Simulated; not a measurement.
# Electronic dielectric constant of rock-salt CaO under compression: three density rules and the change of polarisability

The refractive index of a crystal in a pressure cell, or the part of its thermal drift that comes from expansion, is often estimated from the density alone. The estimate assumes that each formula unit keeps its electronic polarisability. We ask what this assumption predicts for CaO under a uniform compression, and how far the polarisability must change to agree with a band-structure calculation.

## Three rules from one assumption

Let each formula unit, of volume V, carry a dipole proportional to the local field. In Gaussian units the polarisation is

P = (α/V) E_loc, with E_loc = E + bP.

Solving for P and using ε = 1 + 4πP/E gives

ε − 1 = (4πα/V) / (1 − bα/V).

For point dipoles on cubic sites, Lorentz's value is b = 4π/3, and the relation becomes

(ε − 1)/(ε + 2) = 4πα/(3V).

With α fixed, V(ε − 1)/(ε + 2) is constant: this is the Lorentz-Lorenz rule. If the local field equals the mean field, b = 0 and V(ε − 1) is constant, which is the Drude form. The Gladstone-Dale rule, V(n − 1) constant with n = √ε, is empirical and lies between the two.

All three agree to first order in ε − 1, and all predict that ε rises under compression. They separate when ε − 1 is not small, as in an oxide.

A polarisability that follows the volume is described by α ∝ V^Λ. The fixed dipole has Λ = 0. For Λ = 1 the ratio α/V is constant and ε does not change at all.

## The two cells

Both dielectric constants are computed, with the PBE functional and an independent-particle optical response without local fields. The second cell is a uniformly scaled copy of the first. Starting structures of one or more of the runs came from the Crystallography Open Database.

| quantity | symbol | value | unit | origin |
| --- | --- | --- | --- | --- |
| volume per formula unit, reference cell | V_1 | 27.87 | Å³ | from the cell |
| electronic dielectric constant there, mean of the principal values (independent particles, no local fields) | ε_1 | 3.919 | – | computed [1] |
| volume per formula unit, scaled cell | V_2 | 26.2 | Å³ | from the cell |
| computed constant at the second volume, used only to infer the change of polarisability | ε_2 | 3.955 | – | computed [1] |
| least direct gap at the first volume | E(g,1) | 4.03 | eV | computed [1] |
| least direct gap at the second volume | E(g,2) | 3.99 | eV | computed [1] |

[1] Computed: unnamed code, DFT, PBE, plane-wave PAW, default files, scalar-relativistic, independent-particle optical response without local fields.

## Predictions at fixed polarisability

The density ratio is

ρ₂/ρ₁ = V₁/V₂ = 27.87/26.20 = 1.064.

For Lorentz-Lorenz we form the Clausius-Mossotti factor, scale it with the density and solve for ε:

x₁ = (3.919 − 1)/(3.919 + 2) = 0.4932

x₂ = 0.4932 × 1.064 = 0.5248

ε_LL = (1 + 2x₂)/(1 − x₂) = (1 + 2 × 0.5248)/(1 − 0.5248) = 4.313.

The Drude form scales ε − 1 directly:

ε_D = 1 + (3.919 − 1) × 1.064 = 4.106.

Gladstone-Dale scales n − 1, where √3.919 − 1 = 0.9796:

ε_GD = (1 + 0.9796 × 1.064)² = 4.171.

## The polarisability implied by the calculation

We now use the computed ε₂ and invert the Lorentz-Lorenz relation at each volume:

α₁ = 3V₁x₁/(4π) = 3 × 27.87 Å³ × 0.4932/(4π) = 3.281 Å³

α₂ = [3V₂/(4π)] (ε₂ − 1)/(ε₂ + 2) = 6.255 Å³ × 2.955/5.955 = 3.104 Å³.

The exponent follows from the two points:

Λ = ln(α₂/α₁)/ln(V₂/V₁) = ln(3.104/3.281)/ln(26.20/27.87) = (−0.05546)/(−0.06179) = 0.90.

This exponent reproduces ε₂ by construction, so it is a description of the calculation and not a test of the model.

| step | symbol | value | unit |
| --- | --- | --- | --- |
| ratio of densities | ρ_2/ρ_1 | 1.064 | – |
| Clausius-Mossotti factor at the first volume | x_1 | 0.4932 | – |
| scaled factor | x_2 | 0.5248 | – |
| Lorentz-Lorenz prediction | ε_LL | 4.313 | – |
| Drude-form prediction | ε_D | 4.106 | – |
| Gladstone-Dale prediction | ε_GD | 4.171 | – |
| polarisability at the first volume | α_1 | 3.281 | Å³ |
| polarisability implied at the second volume | α_2 | 3.104 | Å³ |
| exponent of the polarisability | Λ | 0.90 | – |

| quantity | by hand | reference | unit | hand value less reference |
| --- | --- | --- | --- | --- |
| Lorentz-Lorenz, against the calculation at the second volume | 4.313 | 3.955 (a) | – | +0.36 (+9.1 %) |
| Drude form, against the calculation at the second volume | 4.106 | 3.955 (a) | – | +0.15 (+3.8 %) |
| Gladstone-Dale, against the calculation at the second volume | 4.171 | 3.955 (a) | – | +0.22 (+5.5 %) |

(a) Full calculation, as in [1].

## Reading the miss

The percentages in the comparison refer to the whole of ε and flatter the rules. The quantity asked for is the change. The calculation gives a rise of 0.036, whereas Lorentz-Lorenz predicts 0.394, Gladstone-Dale 0.252 and the Drude form 0.187. The sign agrees, but the predicted rise is too large by factors of about eleven, seven and five.

The excess of the Lorentz-Lorenz value can be divided. The reference contains no local fields, so its natural partner is the Drude form, with b = 0. The Lorentz field accounts for the difference between the two rules, 0.207. The remaining 0.151 is the error of holding α fixed.

The choice of b also affects the exponent. For small changes, 1 − Λ is the relative change of the Clausius-Mossotti factor divided by that of the density. The relative change of the factor is 3/[(ε − 1)(ε + 2)], about 0.17, per unit of ε. Without a local field the corresponding coefficient is 1/(ε − 1), about 0.34, so 1 − Λ doubles and Λ becomes roughly 0.8. The α found here is therefore an effective quantity, but under either convention it falls nearly as fast as the volume. An error of 0.01 in the small difference ε₂ − ε₁ would move the Lorentz-Lorenz exponent by about 0.03. The numerical error estimated for each constant is roughly 0.4 %, which is not small beside the computed rise, so the second decimal of Λ should not be leaned on.

The physical reason can be argued from the anion. The oxide ion is held together by the surrounding lattice, and compression confines its electrons and makes them harder to displace. Penn's picture says the same in terms of an average gap E_P:

ε − 1 ∝ 1/(V E_P²).

Since V(ε − 1) falls by about 5%, E_P must rise by 2 to 3%. This restates the computed ε and is not independent evidence.

The least direct gap cannot stand in for E_P: it falls from 4.03 to 3.99 eV. Used in Penn's formula, it would make ε rise faster than the Drude form, which is the wrong correction. The static response collects transitions over the whole spectrum, and the band edge is a small part of it. A plausible but untested reason for the falling edge is the calcium d character of the lowest conduction states, whose crystal-field splitting grows as the ions approach.

## Limits and the next calculation

The fixed dipole suits molecules that keep their identity as they are pushed together. It fails for the computed CaO, where, by the argument above, the polarisable unit is itself shaped by the crystal. The exponent belongs to this range of volume and to uniform scaling; a shear or a change of structure needs its own calculation.

The next step is the static response with local fields at both volumes. At the Hartree level these fields lower ε in each cell. Their effect on Λ depends on how the lowering varies with volume: if it grows under compression, the small rise of ε shrinks and Λ moves towards 1 or beyond it; if it weakens, Λ falls. After that come the self-energy, which widens the gaps and lowers ε, and the electron-hole attraction, which raises it. Because the computed rise is a small remainder of two nearly cancelling effects, even its sign needs these corrections before it can be claimed for the real crystal.

Wall times in the study that this comes from, which may hold more runs than are used here (SCF and optical response, PBE, CaO, 2 atoms, k-mesh 8×8×8, cutoff 420 eV, dense mesh 10×10×10): 2 runs, 2.1 to 2.2 s each, on 4 threads of Arm Neoverse V2, shared host.
